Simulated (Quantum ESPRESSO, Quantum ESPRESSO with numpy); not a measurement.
# Strain and the band edges of Na2S, part 2 of 2

Wanted: volume and shear deformation potentials of Na2S, with elastic constants from the same runs.

Quantum ESPRESSO 7.5; DFT PBEsol, scalar-relativistic, plane waves, PseudoDojo norm-conserving pseudopotentials.

So far. Step 6 (Ground state of the strained cell: uniform, -1 %): The run ends at a pressure of 0.30 GPa. Step 8 (Ground state of the strained cell: along z, +1 %): The run ends at a pressure of -0.83 GPa.

The database entry behind the starting cell differs from later determinations by our own check (about 0.15 % long), so it need not match the best structure at ambient conditions.

## 10. Ground state of the strained cell: along z, -1 %

The same strain reversed: the difference of the two runs gives the linear term.

The cell differs from the one that the last finished run ended in (a 4.653 → 4.606 Å, b 4.653 → 4.606 Å, α 60.2 → 59.8°, β 60.2 → 59.8°, γ 59.7 → 60.3°).

Input file scf.in:

```
&control
   calculation = 'scf'
   prefix = 'x'
   outdir = './tmp'
   pseudo_dir = './pseudo'
   tprnfor = .true.
   tstress = .true.
/
&system
   ibrav = 0
   nat = 3
   ntyp = 2
   ecutwfc = 88.0
   occupations = 'fixed'
   nbnd = 14
/
&electrons
   conv_thr = 1.0d-10
   mixing_beta = 0.7
   electron_maxstep = 100
/
ATOMIC_SPECIES
 Na     22.9898  Na.upf
 S      32.0600  S.upf
CELL_PARAMETERS angstrom
     0.000000000    3.273500000    3.240765000
     3.273500000    0.000000000    3.240765000
     3.273500000    3.273500000    0.000000000
ATOMIC_POSITIONS crystal
 Na     0.250000000   0.250000000   0.250000000
 Na     0.750000000   0.750000000   0.750000000
 S      0.000000000   0.000000000   0.000000000
K_POINTS automatic
 6 6 6 0 0 0
```

On the command line:

```
> OMP_NUM_THREADS=1 mpirun -n 4 pw.x -nk 4 -in scf.in > scf.out
```

The log of the run:

```text
[banner, memory and clock lines left out]
Program PWSCF v.7.5

     Message from routine setup:
     using ibrav=0 with symmetry is DISCOURAGED, use correct ibrav instead

     G-vector sticks info

     bravais-lattice index     =            0
     lattice parameter (alat)  =       8.7047  a.u.
     unit-cell volume          =     468.7042 (a.u.)^3
     number of atoms/cell      =            3
     number of atomic types    =            2
     number of electrons       =        24.00
[...]
atom    3 type  2   force =    -0.00000000    0.00000000    0.00000000

     Total force =     0.000000     Total SCF correction =     0.000000

     Computing stress (Cartesian axis) and pressure

          total   stress  (Ry/bohr**3)                   (kbar)     P=       -2.89
[...]
0.00000000  -0.00002845  -0.00000000            0.00       -4.19       -0.00
  -0.00000000  -0.00000000  -0.00000210           -0.00       -0.00       -0.31

     XML data file, charge density, pseudopotentials, collected wavefunctions
[key lines of the parts left out:]
!    total energy              =    -204.79803970 Ry
convergence has been achieved in  10 iterations
```

Run time: 14 s. Hardware: 4 MPI ranks of Intel Xeon Platinum 8559C (Emerald Rapids), shared host; peak memory 0.26 GiB.

The run ends at a pressure of -0.29 GPa.

## 11. Strained cell: along z, -1 %

Input file bands.in:

```
&control
  verbosity = 'high'
   calculation = 'bands'
   prefix = 'x'
   outdir = './tmp'
   pseudo_dir = './pseudo'
/
&system
  nbnd = 20
   ibrav = 0
   nat = 3
   ntyp = 2
   ecutwfc = 88.0
   occupations = 'fixed'
/
&electrons
  diago_full_acc = .true.
  diago_thr_init = 1.0d-9
   conv_thr = 1.0d-10
   mixing_beta = 0.7
   electron_maxstep = 100
/
ATOMIC_SPECIES
 Na     22.9898  Na.upf
 S      32.0600  S.upf
CELL_PARAMETERS angstrom
     0.000000000    3.273500000    3.240765000
     3.273500000    0.000000000    3.240765000
     3.273500000    3.273500000    0.000000000
ATOMIC_POSITIONS crystal
 Na     0.250000000   0.250000000   0.250000000
 Na     0.750000000   0.750000000   0.750000000
 S      0.000000000   0.000000000   0.000000000
K_POINTS crystal
 2
   0.000000000  0.000000000  0.000000000 1
   0.000000000  0.000000000  0.000000000 1
```

On the command line:

```
> OMP_NUM_THREADS=1 mpirun -n 4 pw.x -nk 4 -in bands.in > bands.out
```

The log of the run:

```text
[banner, memory and clock lines left out]
Program PWSCF v.7.5

     Atomic positions and unit cell read from directory:
     ./tmp/x.save/

     Message from routine setup:
     using ibrav=0 with symmetry is DISCOURAGED, use correct ibrav instead

     Message from routine divide_et_impera:
     suboptimal parallelization: some nodes have no k-points

     G-vector sticks info

     bravais-lattice index     =            0
     lattice parameter (alat)  =       8.7047  a.u.
     unit-cell volume          =     468.7042 (a.u.)^3
     number of atoms/cell      =            3
[...]
Computing kpt #:     1  of     1 on this pool

     ethr =  1.00E-09,  avg # of iterations = 33.0

     End of band structure calculation

          k = 0.0000 0.0000 0.0000 (  6503 PWs)   bands (ev):

   -48.0409 -48.0284 -20.1749 -20.1665 -20.1665 -20.1139 -20.1131 -20.1131
    -8.1933   1.9373   1.9373   1.9550   4.3323   9.6073   9.6095   9.6095
    11.1744  11.3006  13.0233  13.0233

          k = 0.0000 0.0000 0.0000 (  6503 PWs)   bands (ev):

   -48.0409 -48.0284 -20.1749 -20.1665 -20.1665 -20.1139 -20.1131 -20.1131
    -8.1933   1.9373   1.9373   1.9550   4.3323   9.6073   9.6095   9.6095
    11.1744  11.3006  13.0233  13.0233

     XML data file, pseudopotentials, collected wavefunctions
```

The job ended after 2.6 s (4 MPI ranks; peak memory 0.26 GiB; 9.3 s of CPU time).

From the highest filled level of the list; bands 1 to 12 are filled. Levels at the listed points:

```tsv
k1	k2	k3	band 10 (eV)	band 11 (eV)	band 12 (eV)	band 13 (eV)	band 14 (eV)	band 15 (eV)
0	0	0	-0.0178	-0.0178	0	2.377	7.652	7.654
0	0	0	-0.0178	-0.0178	0	2.377	7.652	7.654
```

## 12. Ground state of the strained cell: shear along [111], +1 %

A shear along [111] gives the trigonal potential and C44. The ions follow it, since the sublattices can shift against each other.

The cell differs from the one that the last finished run ended in (a 4.606 → 4.676 Å, b 4.606 → 4.676 Å, c 4.629 → 4.676 Å, α 59.8 → 58.7°, β 59.8 → 58.7°, γ 60.3 → 58.7°).

Input file relax.in:

```
&control
   calculation = 'relax'
   prefix = 'x'
   outdir = './tmp'
   pseudo_dir = './pseudo'
   tprnfor = .true.
   tstress = .true.
   forc_conv_thr = 1.5d-04
   etot_conv_thr = 1.0d-06
   nstep = 40
/
&system
   ibrav = 0
   nat = 3
   ntyp = 2
   ecutwfc = 88.0
   occupations = 'fixed'
   nbnd = 14
/
&electrons
   conv_thr = 1.0d-10
   mixing_beta = 0.7
   electron_maxstep = 100
/
&ions
/
ATOMIC_SPECIES
 Na     22.9898  Na.upf
 S      32.0600  S.upf
CELL_PARAMETERS angstrom
     0.065470000    3.306235000    3.306235000
     3.306235000    0.065470000    3.306235000
     3.306235000    3.306235000    0.065470000
ATOMIC_POSITIONS crystal
 Na     0.250000000   0.250000000   0.250000000
 Na     0.750000000   0.750000000   0.750000000
 S      0.000000000   0.000000000   0.000000000
K_POINTS automatic
 6 6 6 0 0 0
```

On the command line:

```
> OMP_NUM_THREADS=1 mpirun -n 4 pw.x -nk 4 -in relax.in > relax.out
```

The log of the run:

```text
[banner, memory and clock lines left out]
Program PWSCF v.7.5

     Message from routine setup:
     using ibrav=0 with symmetry is DISCOURAGED, use correct ibrav instead

     G-vector sticks info

     bravais-lattice index     =            0
     lattice parameter (alat)  =       8.8367  a.u.
     unit-cell volume          =     473.2975 (a.u.)^3
     number of atoms/cell      =            3
     number of atomic types    =            2
     number of electrons       =        24.00
[...]
bfgs converged in   8 scf cycles and   7 bfgs steps
     (criteria: energy <  1.0E-06 Ry, force <  1.5E-04 Ry/Bohr)

     End of BFGS Geometry Optimization

     Final energy             =    -204.7976272906 Ry

     File ./tmp/x.bfgs deleted, as requested
Begin final coordinates

ATOMIC_POSITIONS (crystal)
[...]
Na               0.7511331770        0.7511331770        0.7511331770
S                0.0000000000        0.0000000000       -0.0000000000
End final coordinates

     XML data file, charge density, pseudopotentials, collected wavefunctions
[key lines of the parts left out:]
!    total energy              =    -204.79762729 Ry
convergence has been achieved in   5 iterations
```

It took 69 s on 4 MPI ranks; peak memory 0.26 GiB.

## 13. Strained cell: shear along [111], +1 %

bands.in: that of step 11 with these lines changed.

```diff
@@ -26,8 +26,8 @@
 CELL_PARAMETERS angstrom
-     0.000000000    3.273500000    3.240765000
-     3.273500000    0.000000000    3.240765000
-     3.273500000    3.273500000    0.000000000
+     0.065470000    3.306235000    3.306235000
+     3.306235000    0.065470000    3.306235000
+     3.306235000    3.306235000    0.065470000
 ATOMIC_POSITIONS crystal
- Na     0.250000000   0.250000000   0.250000000
- Na     0.750000000   0.750000000   0.750000000
+ Na     0.248866823   0.248866823   0.248866823
+ Na     0.751133177   0.751133177   0.751133177
  S      0.000000000   0.000000000   0.000000000
```

On the command line:

```
> OMP_NUM_THREADS=1 mpirun -n 4 pw.x -nk 4 -in bands.in > bands.out
```

The log of the run:

```text
[banner, memory and clock lines left out]
Program PWSCF v.7.5

     Atomic positions and unit cell read from directory:
     ./tmp/x.save/

     Message from routine setup:
     using ibrav=0 with symmetry is DISCOURAGED, use correct ibrav instead

     Message from routine divide_et_impera:
     suboptimal parallelization: some nodes have no k-points

     G-vector sticks info

     bravais-lattice index     =            0
     lattice parameter (alat)  =       8.8367  a.u.
     unit-cell volume          =     473.2975 (a.u.)^3
     number of atoms/cell      =            3
[...]
Computing kpt #:     1  of     1 on this pool

     ethr =  1.00E-09,  avg # of iterations = 23.0

     End of band structure calculation

          k = 0.0000 0.0000 0.0000 (  6591 PWs)   bands (ev):

   -48.1205 -48.1086 -20.2500 -20.2460 -20.2460 -20.1934 -20.1934 -20.1928
    -8.2373   1.8349   1.9123   1.9123   4.2389   9.3000   9.6337   9.6337
    11.1627  11.1627  12.8860  13.0207

          k = 0.0000 0.0000 0.0000 (  6591 PWs)   bands (ev):

   -48.1205 -48.1086 -20.2500 -20.2460 -20.2460 -20.1934 -20.1934 -20.1928
    -8.2373   1.8349   1.9123   1.9123   4.2389   9.3000   9.6337   9.6337
    11.1627  11.1627  12.8860  13.0207

     XML data file, pseudopotentials, collected wavefunctions
```

It took 2.7 s on 4 MPI ranks; peak memory 0.26 GiB.

From the highest filled level of the list; bands 1 to 12 are filled. Levels at the listed points:

```tsv
k1	k2	k3	band 10 (eV)	band 11 (eV)	band 12 (eV)	band 13 (eV)	band 14 (eV)	band 15 (eV)
0	0	0	-0.0774	0	0	2.327	7.388	7.721
0	0	0	-0.0774	0	0	2.327	7.388	7.721
```

## 14. Ground state of the strained cell: shear along [111], -1 %

The same strain reversed: the difference of the two runs gives the linear term.

The cell differs from the one that the last finished run ended in (a 4.676 → 4.584 Å, b 4.676 → 4.584 Å, c 4.676 → 4.584 Å, α 58.7 → 61.3°, β 58.7 → 61.3°, γ 58.7 → 61.3°).

relax.in: that of step 12 with these lines changed.

```diff
@@ -30,5 +30,5 @@
 CELL_PARAMETERS angstrom
-     0.065470000    3.306235000    3.306235000
-     3.306235000    0.065470000    3.306235000
-     3.306235000    3.306235000    0.065470000
+    -0.065470000    3.240765000    3.240765000
+     3.240765000   -0.065470000    3.240765000
+     3.240765000    3.240765000   -0.065470000
 ATOMIC_POSITIONS crystal
```

On the command line:

```
> OMP_NUM_THREADS=1 mpirun -n 4 pw.x -nk 4 -in relax.in > relax.out
```

The log of the run:

```text
[banner, memory and clock lines left out]
Program PWSCF v.7.5

     Message from routine setup:
     using ibrav=0 with symmetry is DISCOURAGED, use correct ibrav instead

     G-vector sticks info

     bravais-lattice index     =            0
     lattice parameter (alat)  =       8.6618  a.u.
     unit-cell volume          =     473.2956 (a.u.)^3
     number of atoms/cell      =            3
     number of atomic types    =            2
     number of electrons       =        24.00
[...]
bfgs converged in   8 scf cycles and   7 bfgs steps
     (criteria: energy <  1.0E-06 Ry, force <  1.5E-04 Ry/Bohr)

     End of BFGS Geometry Optimization

     Final energy             =    -204.7976220334 Ry

     File ./tmp/x.bfgs deleted, as requested
Begin final coordinates

ATOMIC_POSITIONS (crystal)
[...]
Na               0.7484372736        0.7484372736        0.7484372736
S                0.0000000000       -0.0000000000        0.0000000000
End final coordinates

     XML data file, charge density, pseudopotentials, collected wavefunctions
[key lines of the parts left out:]
!    total energy              =    -204.79762203 Ry
convergence has been achieved in   5 iterations
```

Wall time 86 s (4 MPI ranks); peak memory 0.26 GiB.

The relaxation ends 0.3 meV an atom lower, with a largest force of 1.5e-5 eV/Å.

## 15. Strained cell: shear along [111], -1 %

bands.in: that of step 13 with these lines changed.

```diff
@@ -26,8 +26,8 @@
 CELL_PARAMETERS angstrom
-     0.065470000    3.306235000    3.306235000
-     3.306235000    0.065470000    3.306235000
-     3.306235000    3.306235000    0.065470000
+    -0.065470000    3.240765000    3.240765000
+     3.240765000   -0.065470000    3.240765000
+     3.240765000    3.240765000   -0.065470000
 ATOMIC_POSITIONS crystal
- Na     0.248866823   0.248866823   0.248866823
- Na     0.751133177   0.751133177   0.751133177
+ Na     0.251562726   0.251562726   0.251562726
+ Na     0.748437274   0.748437274   0.748437274
  S      0.000000000   0.000000000   0.000000000
```

On the command line:

```
> OMP_NUM_THREADS=1 mpirun -n 4 pw.x -nk 4 -in bands.in > bands.out
```

The log of the run:

```text
[banner, memory and clock lines left out]
Program PWSCF v.7.5

     Atomic positions and unit cell read from directory:
     ./tmp/x.save/

     Message from routine setup:
     using ibrav=0 with symmetry is DISCOURAGED, use correct ibrav instead

     Message from routine divide_et_impera:
     suboptimal parallelization: some nodes have no k-points

     G-vector sticks info

     bravais-lattice index     =            0
     lattice parameter (alat)  =       8.6618  a.u.
     unit-cell volume          =     473.2956 (a.u.)^3
     number of atoms/cell      =            3
[...]
Computing kpt #:     1  of     1 on this pool

     ethr =  1.00E-09,  avg # of iterations = 23.0

     End of band structure calculation

          k = 0.0000 0.0000 0.0000 (  6597 PWs)   bands (ev):

   -48.1209 -48.1089 -20.2488 -20.2488 -20.2453 -20.1944 -20.1931 -20.1931
    -8.2371   1.8617   1.8617   1.9367   4.2391   9.4056   9.4056   9.7558
    11.1631  11.1631  12.9296  12.9296

          k = 0.0000 0.0000 0.0000 (  6597 PWs)   bands (ev):

   -48.1209 -48.1089 -20.2488 -20.2488 -20.2453 -20.1944 -20.1931 -20.1931
    -8.2371   1.8617   1.8617   1.9367   4.2391   9.4056   9.4056   9.7558
    11.1631  11.1631  12.9296  12.9296

     XML data file, pseudopotentials, collected wavefunctions
```

The job ended after 2.7 s (4 MPI ranks; peak memory 0.26 GiB).

From the highest filled level of the list; bands 1 to 12 are filled. Levels at the listed points:

```tsv
k1	k2	k3	band 10 (eV)	band 11 (eV)	band 12 (eV)	band 13 (eV)	band 14 (eV)	band 15 (eV)
0	0	0	-0.075	-0.075	0	2.302	7.469	7.469
0	0	0	-0.075	-0.075	0	2.302	7.469	7.469
```

## 16. Deformation potentials

Levels of different cells share no zero. Differences between bands need none; single edges are taken against the potential at the nuclei and a deep semicore band.

This step: DFT PBEsol, scalar-relativistic, plane waves, PseudoDojo norm-conserving pseudopotentials (Quantum ESPRESSO with numpy post-processing).

Numbers from this step:

```yaml
bulk_modulus: 27.1 GPa
conduction_volume_potential: -0.925 eV, from the deepest semicore band
valence_volume_potential: 2.212 eV, from the deepest semicore band
c11: 52.8 GPa
c12: 14.1 GPa
c44: 16.8 GPa
shear_deformation_potential_b: -0.598 eV (Bir-Pikus, valence band at Γ)
shear_deformation_potential_d: -1.467 eV (Bir-Pikus, valence band at Γ)
effective_acoustic_potentials: 0.92, 3 eV, electrons and holes, as the scattering model takes them: the volume part, with a shear part where a uniaxial potential or b and d were obtained; below cubic symmetry the r.m.s. over the strain directions that were run, each counted once
volume_deformation_potential_of_the_gap: -3.137 eV, dE_gap/dlnV
pressure_coefficient_of_the_gap: 115.8 meV/GPa
```

Central differences at +-0.01; hydro per unit volume strain; trig: xy = yz = xz; mean over a degenerate set; potential at the nuclei: smooth potential under a Gaussian of 0.2 Å, mean over atoms; neither reference gives absolute potentials. Deformation, by row:

```tsv
strain	band	point	kx (Å⁻¹)	ky (Å⁻¹)	kz (Å⁻¹)	dE/d(strain), from the electrostatic potential at the nuclei (eV)	the same from the deepest semicore band (eV)	lowest branch less the mean (eV)	highest branch less the mean (eV)
hydro	conduction	Γ	0	0	0	-1.286	-0.925	-	-
hydro	valence	Γ	0	0	0	1.851	2.212	0	0
zz	conduction	Γ	0	0	0	-1.285	-0.923	-	-
zz	valence	Γ	0	0	0	1.85	2.212	-1.196	0.598
trig	conduction	Γ	0	0	0	-0.025	-0.03	-	-
trig	valence	Γ	0	0	0	-0.024	-0.029	-5.083	2.541
```

One per cent more volume, by uniform scaling, moves the gap of 2.36 eV by -31 meV.

## 17. Results

```json
{
 "bulk modulus": "27.1 GPa",
 "conduction volume potential": "-0.925 eV, from the deepest semicore band",
 "valence volume potential": "2.212 eV, from the deepest semicore band",
 "C11": "52.8 GPa",
 "C12": "14.1 GPa",
 "C44": "16.8 GPa",
 "shear deformation potential b": "-0.598 eV (Bir-Pikus, valence band at Γ)",
 "shear deformation potential d": "-1.467 eV (Bir-Pikus, valence band at Γ)",
 "effective acoustic potentials": "0.92, 3 eV, electrons and holes, as the scattering model takes them: the volume part, with a shear part where a uniaxial potential or b and d were obtained; below cubic symmetry the r.m.s. over the strain directions that were run, each counted once",
 "volume deformation potential of the gap": "-3.137 eV, dE_gap/dlnV",
 "pressure coefficient of the gap": "115.8 meV/GPa"
}
```

In words: The gap changes by -3.14 eV per unit of uniform volume strain, and by 116 meV per GPa of hydrostatic pressure. Uniform shrinking of the cell opens the gap. Differences between bands need no reference. Shifts of a single edge depend on the reference, and neither one used here is absolute. Without spin–orbit coupling the valence top is threefold; the coupling would split off one band and change the heavy-hole masses.

[Launcher and loader lines and one remark on files are left out of these logs.]

[Logs are printed without paths, hosts, clocks, repeated set-up lines and the standing remarks that a program may print on its own settings, such as how far it seeks lower states.]

[Hosts, paths, dates, database ids (printed as entryN), source tags and the programs' standing remarks are cut or masked in the printed files.]
